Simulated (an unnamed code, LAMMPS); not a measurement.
**Ionic liquid triethylsulfonium methanesulfonate with Li salt at 450 K (189 atoms): cheaper and dearer calculations compared**

Aim: see how far forces, energy, pressure and gap of ionic liquid triethylsulfonium methanesulfonate with Li salt at 450 K (189 atoms) move when the settings change, and what each change costs. A setting counts as converged where the r.m.s. difference of forces stays under 1 % of the r.m.s. force.

Main program and level: unnamed code; Kohn-Sham DFT, PBE+D3(BJ), PAW (set soft_2), plane waves.

Most raw output is cut from this account.

## Step 1: Set-up

The cell holds 189 atoms: 43 C, 13 S, 111 H, 21 O and 1 Li. Cell: a = 12.427 Å, b = 12.427 Å, c = 12.427 Å, α = 90.0°, β = 90.0°, γ = 90.0°. 6 triethylsulfonium, 7 methanesulfonate, 1 Li+ placed at random, at 1.2 g/cm³; overlaps pushed apart, then 10 ps at 700 K with Joung-Cheatham ions (J. Phys. Chem. B 112, 9020 (2008)); MMFF94 bonds, angles, torsions, charges and radii (Halgren, J. Comput. Chem. 17, 490 (1996)) in harmonic and 12-6 forms; charges of ions scaled by 0.8. Snapshot after 30 ps at 450 K and fixed volume.

What the set-up can't give: The network of contacts between molecules at the start is that of the classical potential that made the cell, and needn't be the one that DFT or experiment would give. The density was typed from a rule of thumb and may lie off the real one at this temperature. Only the Γ point is sampled in the main run, in a cell whose shortest periodic width is 12 Å.

## Step 2: The classical run that made the cell

A classical potential makes the cell.

This step: classical MD, Joung-Cheatham ions (J. Phys. Chem. B 112, 9020 (2008)); MMFF94 bonds, angles, torsions, charges and radii (Halgren, J. Comput. Chem. 17, 490 (1996)) in harmonic and 12-6 forms; charges of ions scaled by 0.8 (LAMMPS 22 Jul 2025 - Update 4).

Input file in.lmp:

```
# ionic liquid triethylsulfonium methanesulfonate with Li salt
units real
atom_style full
boundary p p p
bond_style harmonic
angle_style harmonic
dihedral_style opls
improper_style harmonic
special_bonds lj 0 0 0.5 coul 0 0 0.75
read_data data.lmp
neigh_modify delay 0 every 1 check yes one 4000
comm_modify cutoff 12.0
timestep 0.5
thermo_style custom step time temp pe press density
thermo_modify norm yes
# push overlapping molecules apart
pair_style soft 2.6
pair_coeff * * 0.0
variable a equal ramp(1,60)
fix ad all adapt 1 pair soft a * * v_a
velocity all create 700 887972 mom yes dist gaussian
fix lim all nve/limit 0.03
fix lan all langevin 700 700 50 887973 zero yes
thermo 1000
run 3000 post no
unfix ad
pair_style lj/cut/coul/long 9.0
pair_modify mix arithmetic tail yes
pair_coeff 1 1 0.0678 3.3680   # C
pair_coeff 2 2 0.2681 3.6400   # S
pair_coeff 3 3 0.0216 2.5400   # H
pair_coeff 4 4 0.2681 3.4180   # S
pair_coeff 5 5 0.0763 3.0960   # O
pair_coeff 6 6 0.3367 1.4094   # Li
# [... 18 lines left out ...]
compute msd all msd com yes
thermo 7500
fix md all nvt temp 450 450 100
run 30000 post no
print "== T450: mean square displacement over the hold $(c_msd[4]:%.2f) A^2"
unfix md
uncompute msd
write_dump all custom T450.dump id type xs ys zs modify sort id
```

Run with:

```bash
> lmp -in in.lmp -log none -nocite
```

The input also reads data.lmp (atoms, bonds and types; not printed here).

## Step 3: Plane-wave single point

This run is the reference for what follows, at a cutoff of 420 eV.

Input file input.yaml:

```yaml
crystal:
  lattice:
    - [12.42715, 0.0, 0.0]
    - [0.0, 12.42715, 0.0]
    - [0.0, 0.0, 12.42715]
  atoms:
    - { symbol: C, position: [0.30473, 0.16858, 0.37372] }
    - { symbol: C, position: [0.20843, 0.09691, 0.3619] }
    - { symbol: S, position: [0.26202, 0.97588, 0.42273] }
    - { symbol: C, position: [0.13783, 0.88776, 0.41953] }
    - { symbol: C, position: [0.14077, 0.80458, 0.33246] }
    - { symbol: C, position: [0.234, 0.01897, 0.56173] }
    - { symbol: C, position: [0.26615, 0.9329, 0.648] }
    - { symbol: H, position: [0.28913, 0.23853, 0.3156] }
    - { symbol: H, position: [0.38242, 0.14366, 0.34751] }
    - { symbol: H, position: [0.31509, 0.21162, 0.45882] }
    - { symbol: H, position: [0.18434, 0.09423, 0.27909] }
    - { symbol: H, position: [0.1393, 0.12703, 0.40896] }
    - { symbol: H, position: [0.12989, 0.85512, 0.49594] }
    - { symbol: H, position: [0.0657, 0.94469, 0.40192] }
    - { symbol: H, position: [0.21134, 0.74514, 0.34461] }
    - { symbol: H, position: [0.06741, 0.7643, 0.32607] }
    - { symbol: H, position: [0.14508, 0.84173, 0.24971] }
    - { symbol: H, position: [0.1463, 0.03434, 0.57161] }
    - { symbol: H, position: [0.28484, 0.08806, 0.59078] }
    - { symbol: H, position: [0.18706, 0.90443, 0.67847] }
    - { symbol: H, position: [0.30971, 0.86472, 0.6101] }
    - { symbol: H, position: [0.31092, 0.96493, 0.71379] }
    - { symbol: C, position: [0.48341, 0.64132, 0.16869] }
    - { symbol: C, position: [0.56401, 0.6645, 0.25906] }
    - { symbol: S, position: [0.61112, 0.80983, 0.25833] }
    - { symbol: C, position: [0.72987, 0.77471, 0.34848] }
    - { symbol: C, position: [0.82594, 0.8437, 0.33851] }
    - { symbol: C, position: [0.53194, 0.84692, 0.37458] }
    - { symbol: C, position: [0.56449, 0.94974, 0.42257] }
    - { symbol: H, position: [0.50762, 0.67772, 0.08802] }
    - { symbol: H, position: [0.40425, 0.6765, 0.20182] }
    - { symbol: H, position: [0.47542, 0.55498, 0.15961] }
    [... 151 atom lines left out ...]
    - { symbol: O, position: [0.19851, 0.33114, 0.73697] }
    - { symbol: O, position: [0.14906, 0.13889, 0.74736] }
    - { symbol: H, position: [0.06431, 0.21965, 0.57838] }
    - { symbol: H, position: [0.94031, 0.22995, 0.67909] }
    - { symbol: H, position: [0.01951, 0.338, 0.61679] }
    - { symbol: Li, position: [0.03461, 0.2583, 0.00343] }
kpoints:
  mp_grid: { grid: [1, 1, 1] }
hamiltonian:
  xc: pbe
  dispersion: d3bj
scf:
  occupations: { method: fixed }
output:
  forces: true
  stress: true
  populations: true
  dos:
    method: { smearing: { sigma: 0.15 } }
    de: 0.1
    projected: { site_lists: { C: [C], H: [H], Li: [Li], O: [O], S: [S] } }
  eigenvalues: true
  write_density: true
  write_potential: true
  volumetric_format: npy
```

Run with:

```bash
> dft run input.yaml --threads 8 --pin off --max-ram 15872MiB --backend cpu --events-out ev --progress --plain --runs-dir out
```

The job ended after 12 s (8 threads of Intel Xeon Platinum 8488C (Sapphire Rapids), shared host; peak memory 2.8 GiB).

The program notes that the exchange-correlation potential is rough where the density is thin.

Numbers from this run:

```
free energy                                      : -36409.8694 eV
free energy per atom                             : -192.6448 eV/atom
SCF cycles                                       : 11
pressure                                         : 2.294 GPa
r.m.s. force component                           : 1.219 eV/Å
longest force                                    : 6.964 eV/Å
Fermi energy                                     : 1.095 eV
gap (highest filled to lowest empty level) : 1.383 eV
spilling of the projection                       : 0.0173
```

The r.m.s. force component of 1.2 eV/Å and the pressure of 2.3 GPa set the scale for the differences below.

## Step 4: K-mesh 2×2×2

A denser mesh tests the sampling of the Brillouin zone.

input.yaml, the sections that differ from step 3:

```yaml
kpoints:
  mp_grid: { grid: [2, 2, 2] }
output:
  forces: true
  stress: true
  populations: intrinsic
  dos:
    method: { smearing: { sigma: 0.1 } }
    de: 0.1
    projected: { site_lists: { C: [C], H: [H], Li: [Li], O: [O], S: [S] } }
  eigenvalues: true
# crystal, hamiltonian, scf: as in step 3
```

Elapsed: 1.8 min, on 8 threads; peak memory 13 GiB.

The program notes that it cut back its work space to fit the memory limit.

Forces differ from the reference by 1.8 meV/Å r.m.s., 0.15 % of their size, well within a tolerance of 1 %; the gap by -0.011 eV. It took 1.8 min and 11 cycles; the reference's time can't be set against it, since the two runs asked for unlike analyses.

## Step 5: Functional r2SCAN+D3(BJ) (500 eV)

The meta-GGA r2SCAN uses the kinetic energy density as well as the density and its gradient. Besides, the parameters of the dispersion term change with the functional and the cutoff goes from 420 to 500 eV.

This step: Kohn-Sham DFT, r2SCAN+D3(BJ), PAW (set soft_2), plane waves (unnamed code).

input.yaml, the sections that differ from step 4:

```yaml
kpoints:
  mp_grid: { grid: [1, 1, 1] }
hamiltonian:
  xc: r2scan
  dispersion: d3bj
output:
  forces: true
  stress: true
  populations: true
  dos:
    method: { smearing: { sigma: 0.08 } }
    de: 0.1
    projected: { site_lists: { C: [C], H: [H], Li: [Li], O: [O], S: [S] } }
  eigenvalues: true
# crystal, scf: as in step 4
```

Wall time 28 s (8 threads); peak memory 5.7 GiB.

Notices of the run: dispersion damping borrowed.

Forces differ from the reference by 191 meV/Å r.m.s., 16 % of their size; the pressure by -1.9 GPa and the gap by +0.47 eV. It took 28 s and 11 cycles; the reference's time can't be set against it, since the two runs asked for unlike analyses.

## Step 6: Cutoff 200 eV

A lower cutoff means fewer plane waves; the question is what that does to the forces. It goes from 420 to 200 eV.

This step: Kohn-Sham DFT, PBE+D3(BJ), PAW (set soft_2), plane waves (unnamed code).

Edit input.yaml of step 5 so:

```diff
@@ -10,3 +10,3 @@
 hamiltonian:
-  xc: r2scan
+  xc: pbe
   dispersion: d3bj
@@ -17,3 +17,3 @@
   stress: true
-  populations: true
+  populations: intrinsic
   dos:
@@ -23 +23,3 @@
   eigenvalues: true
+basis:
+  ecutwfc: "200 eV"
```

Elapsed: 5.4 s, on 8 threads; peak memory 1.3 GiB.

The program notes that the cutoff lies under the one recommended for these potentials.

Forces differ from the reference by 406 meV/Å r.m.s., 33 % of their size, far over a tolerance of 1 %; the energy by +1248 meV/atom, the pressure by +1.4 GPa and the gap by +0.070 eV. The setting is coarser than the default on purpose.

## Step 7: Norm-conserving potentials (1240 eV)

Another set of potentials is tried, to see how much of the result hangs on them. Both sets freeze the same number of core electrons. Besides, the cutoff goes from 420 to 1240 eV.

This step: Kohn-Sham DFT, PBE+D3(BJ), norm-conserving pseudopotentials, plane waves (unnamed code).

input.yaml, the sections that differ from step 6:

```yaml
hamiltonian:
  xc: pbe
  dispersion: d3bj
  pseudopotentials: { kind: nc }
output:
  forces: true
  stress: true
  populations: true
  dos:
    method: { smearing: { sigma: 0.1 } }
    de: 0.1
    projected: { site_lists: { C: [C], H: [H], Li: [Li], O: [O], S: [S] } }
  eigenvalues: true
# crystal, kpoints, scf: as in step 6
# basis: removed
```

Wall time 49 s (8 threads); peak memory 9.9 GiB; 6.1 min of CPU time.

Forces differ from the reference by 7.7 meV/Å r.m.s., 0.63 % of their size; the pressure by -0.026 GPa and the gap by -0.005 eV. It took 49 s and 13 cycles; the reference's time can't be set against it, since the two runs asked for unlike analyses.

## Step 8: Dispersion D4

One dispersion term is swapped for another; the reference holds D3(BJ). Such a term doesn't depend on the density, so the levels stay.

This step: Kohn-Sham DFT, PBE+D4, PAW (set soft_2), plane waves (unnamed code).

Edit input.yaml of step 7 so:

```diff
@@ -11,4 +11,3 @@
   xc: pbe
-  dispersion: d3bj
-  pseudopotentials: { kind: nc }
+  dispersion: d4
 scf:
```

Wall time 12 s (8 threads); peak memory 2.8 GiB.

Forces differ from the reference by 2.8 meV/Å r.m.s., 0.23 % of their size; the pressure by +0.11 GPa.

## Step 9: Accuracy high

The program's preset is set to high. The cutoff stays at 420 eV, so this doesn't test the plane-wave basis.

This step: Kohn-Sham DFT, PBE+D3(BJ), PAW (set soft_2), plane waves (unnamed code).

Edit input.yaml of step 8 so:

```diff
@@ -11,3 +11,3 @@
   xc: pbe
-  dispersion: d4
+  dispersion: d3bj
 scf:
@@ -23 +23,2 @@
   eigenvalues: true
+accuracy: high
```

It took 12 s on 8 threads; peak memory 2.9 GiB; 88 s of CPU time.

Forces differ from the reference by 0.006 meV/Å r.m.s., 5.0e-4 % of their size, well within a tolerance of 1 %.

## Step 10: Functional PBEsol+D3(BJ)

PBEsol restores the gradient expansion of exchange for slowly varying densities and usually gives shorter bonds in solids than PBE. Besides, the parameters of the dispersion term change with the functional.

This step: Kohn-Sham DFT, PBEsol+D3(BJ), PAW (set soft_2), plane waves (unnamed code).

Edit input.yaml of step 9 so:

```diff
@@ -10,3 +10,3 @@
 hamiltonian:
-  xc: pbe
+  xc: pbesol
   dispersion: d3bj
@@ -23,2 +23 @@
   eigenvalues: true
-accuracy: high
```

Run time: 11 s. Hardware: 8 threads; peak memory 2.8 GiB.

Forces differ from the reference by 132 meV/Å r.m.s., 11 % of their size; the pressure by -0.61 GPa and the gap by +0.033 eV.

## Step 11: Functional revPBE+D3(BJ)

This functional strengthens the gradient correction of exchange, which tends to weaken binding against PBE. Besides, the parameters of the dispersion term change with the functional.

This step: Kohn-Sham DFT, revPBE+D3(BJ), PAW (set soft_2), plane waves (unnamed code).

Edit input.yaml of step 10 so:

```diff
@@ -10,3 +10,3 @@
 hamiltonian:
-  xc: pbesol
+  xc: revpbe
   dispersion: d3bj
@@ -19,3 +19,3 @@
   dos:
-    method: { smearing: { sigma: 0.1 } }
+    method: { smearing: { sigma: 0.08 } }
     de: 0.1
```

Run time: 11 s. Hardware: 8 threads; peak memory 2.8 GiB; 79 s of CPU time.

Forces differ from the reference by 63 meV/Å r.m.s., 5.1 % of their size; the pressure by +0.26 GPa and the gap by -0.029 eV.

## Step 12: What each setting buys

Each row is set against the plane-wave reference (Kohn-Sham DFT, PBE+D3(BJ), PAW (set soft_2), plane waves; r.m.s. force component 1.22 eV/Å). Energies are set beside the reference only for runs with its functional, potentials and electron count. The program adds a Pulay correction for the finite basis to its stress, so pressure follows the cutoff otherwise than in a code without one. Times are for 8 threads of Intel Xeon Platinum 8488C (Sapphire Rapids), shared host. The reference's time includes grids, which some other runs skip.

| run | Δ force, r.m.s. (meV/Å) | share of r.m.s. force (%) | Δ energy (meV/atom) | Δ pressure (GPa) | Δ gap (eV) | cycles | time | host memory (GiB) |
| --- | --- | --- | --- | --- | --- | --- | --- | --- |
| reference | - | - | - | - | - | 11 | 12 s | 2.8 |
| k-mesh 2×2×2 | 1.78 | 0.146 | 0.0124 | -0.0036 | -0.0105 | 11 | 1.8 min | 13 |
| functional r2SCAN+D3(BJ) (500 eV) | 191 | 15.7 | - | -1.91 | 0.473 | 11 | 28 s | 5.7 |
| cutoff 200 eV | 406 | 33.3 | 1248 | 1.37 | 0.0705 | 12 | 5.4 s | 1.3 |
| norm-conserving potentials (1240 eV) | 7.70 | 0.632 | - | -0.0257 | -0.005 | 13 | 49 s | 9.9 |
| dispersion D4 | 2.80 | 0.230 | - | 0.107 | 0 | 11 | 12 s | 2.8 |
| accuracy high | 0.006 | 5.0e-4 | 0 | 0 | 0 | 13 | 12 s | 2.9 |
| functional PBEsol+D3(BJ) | 132 | 10.8 | - | -0.612 | 0.0326 | 11 | 11 s | 2.8 |
| functional revPBE+D3(BJ) | 62.7 | 5.14 | - | 0.259 | -0.029 | 11 | 11 s | 2.8 |

(Part 1 of 2 ends here.)

[Logs are printed without paths, hosts, clocks, repeated set-up lines and the standing remarks that a program may print on its own settings, such as how far it seeks lower states.]

[Hosts, paths, dates, database ids (printed as entryN), source tags and the programs' standing remarks are cut or masked in the printed files.]

[The MMFF94 radii named for the starting cell were scaled by 0.96; in molecules described by MMFF94, hydrogen bound to N, O or S took a small fixed 12-6 site in their place.]
